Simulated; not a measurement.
# Te2Mo (layers cut from the bulk crystal): band gap by G0W0 on PBEsol, part 3 of 3

Wanted: the fundamental gap of Te2Mo (layers cut from the bulk crystal) with a many-body correction, and what it costs.

PBEsol, then G0W0 on it, plane waves, PAW. Known limits of the many-body steps: not at the basis limit; coarse mesh for a sheet; no spin-orbit coupling.

So far. Step 3 (The PBEsol band structure): The gap is indirect, with the least direct gap 0.56 eV higher. Step 4 (G0W0 on the 6×6×1 mesh): The gap on the mesh goes from 0.67 eV to 0.90 eV, a correction of +0.22 eV. Between the two edge states, bare exchange in place of the xc potential would open the gap by 3.87 eV, and correlation takes back 3.64 eV. The start differs from the 0.53 eV found before because this mesh misses an edge.

## Step 5: Spin-orbit coupling

The many-body steps leave out spin-orbit coupling, so its effect is taken from a two-component run, with twice the bands.

This step: DFT, PBEsol with spin-orbit coupling, plane waves, PAW; PAW set soft_1.

The input, input.yaml:

```yaml
crystal:
  lattice:
    - [3.4375629515, 0.0, 0.0]
    - [-1.7187814758, 2.9770168431, 0.0]
    - [0.0, 0.0, 57.1]
  atoms:
    - { symbol: Te, position: [0.3333333333, 0.6666666667, 0.3514616188] }
    - { symbol: Mo, position: [0.6666666667, 0.3333333333, 0.3832417998] }
    - { symbol: Te, position: [0.3333333333, 0.6666666667, 0.415090619] }
    - { symbol: Te, position: [0.6666666667, 0.3333333333, 0.4682266718] }
    - { symbol: Mo, position: [0.3333333333, 0.6666666667, 0.5] }
    - { symbol: Te, position: [0.6666666667, 0.3333333333, 0.5317733282] }
    - { symbol: Te, position: [0.3333333333, 0.6666666667, 0.584909381] }
    - { symbol: Mo, position: [0.6666666667, 0.3333333333, 0.6167582002] }
    - { symbol: Te, position: [0.3333333333, 0.6666666667, 0.6485383812] }
  periodic: [true, true, false]
kpoints:
  mp_grid: { grid: [6, 6, 1] }
  band_path:
    path:
      - [0.0, 0.0, 0.0]
      - [0.5, 0.0, 0.0]
      - [0.3333333333, 0.3333333333, 0.0]
      - [0.0333333333, 0.0333333333, 0.0]
      - [0.2, 0.2, 0.0]
    npoints: 1
hamiltonian:
  xc: pbesol
  pseudopotentials: { kind: paw_fr, paw: { folder: soft_1 }, xc_functional: pbe }
scf:
  occupations: { method: fermi_dirac, width: 0.02 }
  n_extra_bands: 14
magnetization:
  noncollinear: true
  spin_orbit: true
output:
  eigenvalues: true
  forces: true
  stress: true
  write_density: true
  write_potential: true
  elf: true
  volumetric_format: npy
```

Started as:

```
dft run input.yaml --threads 2 --pin off --max-ram 73728MiB --backend cuda --events-out ev --progress --plain --runs-dir out --devices 1 --max-vram 13GiB
```

Numbers of over 12 decimals in the logs are rounded to 6 here.

The program printed:

```text
[...]
GPUs: using 1 of 1 available (devices: 1).
[...]
non-collinear run that drives no moment, with spin-orbit: no starting moment large enough to seed its density (crystal.atoms[].spin), no starting occupations that ask for one, no magnetisation constraint and no magnetic field, so the semilocal B_xc is pinned to zero
[...]
GPU FFT provider: cuFFT
GPU libraries: cuBLAS 13.8.2, cuFFT 12.4.0, cuSOLVER 12.3.4
Crystal: 9 atoms, lattice volume = 584.343 Å³
Basis set: ecut = 420 eV, 11351 PW (Γ), exchange–correlation on 48×48×768 points (8 copies of the dense FFT grid, shifted against one another)
Bands: 152, of which v1, the nominal top of the filled ones, is band 138 counted from 1 (137 counted from 0)
Symmetry: 12 space group operations + 12 with time reversal
[...]
k-points: 7 of 36 (time reversal used)
Projection manifold: j_resolved (fully-relativistic pseudo-atomic orbitals)
[...]
GPU buffer pool allocated for 221184 grid points (all kernels)
[...]
SCF iter   1: F=—  HF=-56125.889157 eV  |F-HF|=—  |Δ(HF+E_count)|=         —  Δρ=3.01e-2  dr2=6.97e0  dr2_m=0.00e0 (ungated)  ethr=3.10e-3  |M|=0.00e0 ∫|m|=0.00e0 μB  |m|>n=0.0e0 m-floor=0.0e0 τ_xc=0.0e0  β_m=0.30  ⟨swp⟩=12.1  Hψ=7330  notcnv=0
[...]
spin=Noncollinear: Resta preconditioning applied to the charge; magnetization (m_x, m_y, m_z) channels mix plain (no charge-response kernel on spin).
[...]
site 6: m = (+0.0000, +0.0000, +0.0000) μB, |m| = 0.0000 μB  (R = 1.11 Å)
  site 7: m = (+0.0000, +0.0000, +0.0000) μB, |m| = 0.0000 μB  (R = 1.11 Å)
  site 8: m = (+0.0000, +0.0000, +0.0000) μB, |m| = 0.0000 μB  (R = 1.11 Å)
Free energy (F): -56123.808519 eV
[...]
Internal energy: -56123.808519 eV  (E = F + TS)
E sigma→0 (E₀):  -56123.808519 eV
Fermi energy:    -4.232501 eV
[...]
--- Forces (eV/Å), atoms counted from 1 ---
  atom   1  Te     0.00000000     0.00000000    -0.13184619
  atom   2  Mo    -0.00000000    -0.00000000    -0.08835792
  atom   3  Te     0.00000000     0.00000000    -0.03399003
  atom   4  Te    -0.00000000    -0.00000000    -0.00184043
  atom   5  Mo     0.00000000     0.00000000     0.00000000
  atom   6  Te    -0.00000000    -0.00000000     0.00184043
  atom   7  Te     0.00000000     0.00000000     0.03399003
  atom   8  Mo    -0.00000000    -0.00000000     0.08835792
  atom   9  Te     0.00000000     0.00000000     0.13184619
  max |Σ_I F_I| component: 1.73e-17 eV/Å
--- 2D stress c σ (N/m, compression-positive) ---
        7.396150       0.000000       0.000000
        0.000000       7.396150       0.000000
        0.000000       0.000000       0.000000
  P = ½ c Tr σ = 7.3962 N/m
--- Band table (eV; the first three rows and the last of 7) ---
  k-point 0: bands = [... 134 lower, -4.5881, -4.5881, -4.5516, -4.5516, -1.9576 (-1.9575°), -1.9576 (-1.9575°), -1.8878 (-1.8878°), -1.8878 (-1.8878°), ... 10 higher]
  k-point 1: bands = [... 134 lower, -5.0794, -5.0794, -4.9391, -4.9391, -2.7959, -2.7959, -2.7221, -2.7221, ... 10 higher]
  k-point 2: bands = [... 134 lower, -5.3248, -5.3248, -5.2492, -5.2492, -3.4931, -3.4931, -3.3050, -3.3050, ... 10 higher]
  k-point 6: bands = [... 134 lower, -5.0254, -4.8275, -4.7481, -4.7069, -3.6889, -3.6772, -3.5581, -3.5577, ... 10 higher]
  ° read free of the cell's end (the report's vacuum.weakly_bound_levels)
[key lines of the parts left out:]
SCF converged after 13 iterations
Magnetization: |M| = 0.0000 μB,  M = (+0.0000, +0.0000, +0.0000) μB
```

Wall time 9.8 s (1 × NVIDIA H100 80GB HBM3 (shared by 6 runs) with 2 threads of AMD EPYC 7R13 (Zen 3), shared host); peak memory 1.8 GiB.

Numbers from this step:

```yaml
gap: 0.5487 eV
valence_top_at: Γ
conduction_bottom_at: k = (0.200, 0.200, 0.000)
least_direct_gap: 1.018 eV
cell_height: 57.10 Å
thickness_between_outer_atoms: 16.96 Å
ionisation_potential_top_face: 4.551 eV
electron_affinity_top_face: 4.003 eV
```

The gap stands +0.02 eV against PBEsol.

With spin-orbit coupling the PBEsol gap goes from 0.533 eV to 0.549 eV, a change of +0.016 eV, read at the same corners and edge points and on the mesh. Added to the G0W0 gap, 0.897 eV, it gives 0.913 eV.

## Step 6: Summary of results

```
PBEsol gap                 : 0.53 eV, indirect
G0W0 gap on the mesh       : 0.90 eV, from k = Γ to k = (0.167, 0.167, 0.000)
with the spin-orbit change : 0.91 eV
GW settings                : 6×6×1 mesh, 777 empty bands, screening to 70 eV, PAW set soft_1 files
known limits               : not at the basis limit; coarse mesh for a sheet
```

**Reading.** The starting gap on the GW mesh lies 0.14 eV above that of the first step, which used other files or more points, so the gap over the zone is lower by roughly that much. G0W0 changes the gap by +0.22 eV, from 0.67 eV to 0.90 eV on the mesh: the valence edge shifts by +0.24 eV and the conduction edge by +0.46 eV on the run's own scale; in a sheet such absolute shifts are far from their band limit. Z is 0.73 and 0.74 at the edges, as usual for well-defined quasiparticles. The GW step took 47 s, about 5.8 times the 8 s of the PBEsol step. The run is at finite bands, cutoff and mesh; with a second rung (379 bands and 38 eV gave 0.83 eV, 846 bands and 70 eV 0.90 eV), a line in one over the bands estimates the limit at 0.95 eV on this mesh. The mesh in the plane is coarse for a sheet; gap and any exciton binding can still move on denser ones.

[Paths, hosts, dates, memory and timing lines, banners, echoed tables and standing remarks are left out of the program output.]

[Logs are printed without paths, hosts, clocks, repeated set-up lines and the standing remarks that a program may print on its own settings, such as how far it seeks lower states.]

[Runs of the session that timed out or met a known fault of the program may be left out.]

[Cells called generated may have been cut or substituted from an entry of the Crystallography Open Database or the Materials Project.]

[Hosts, paths, dates, database ids (printed as entryN), source tags and the programs' standing remarks are cut or masked in the printed files.]
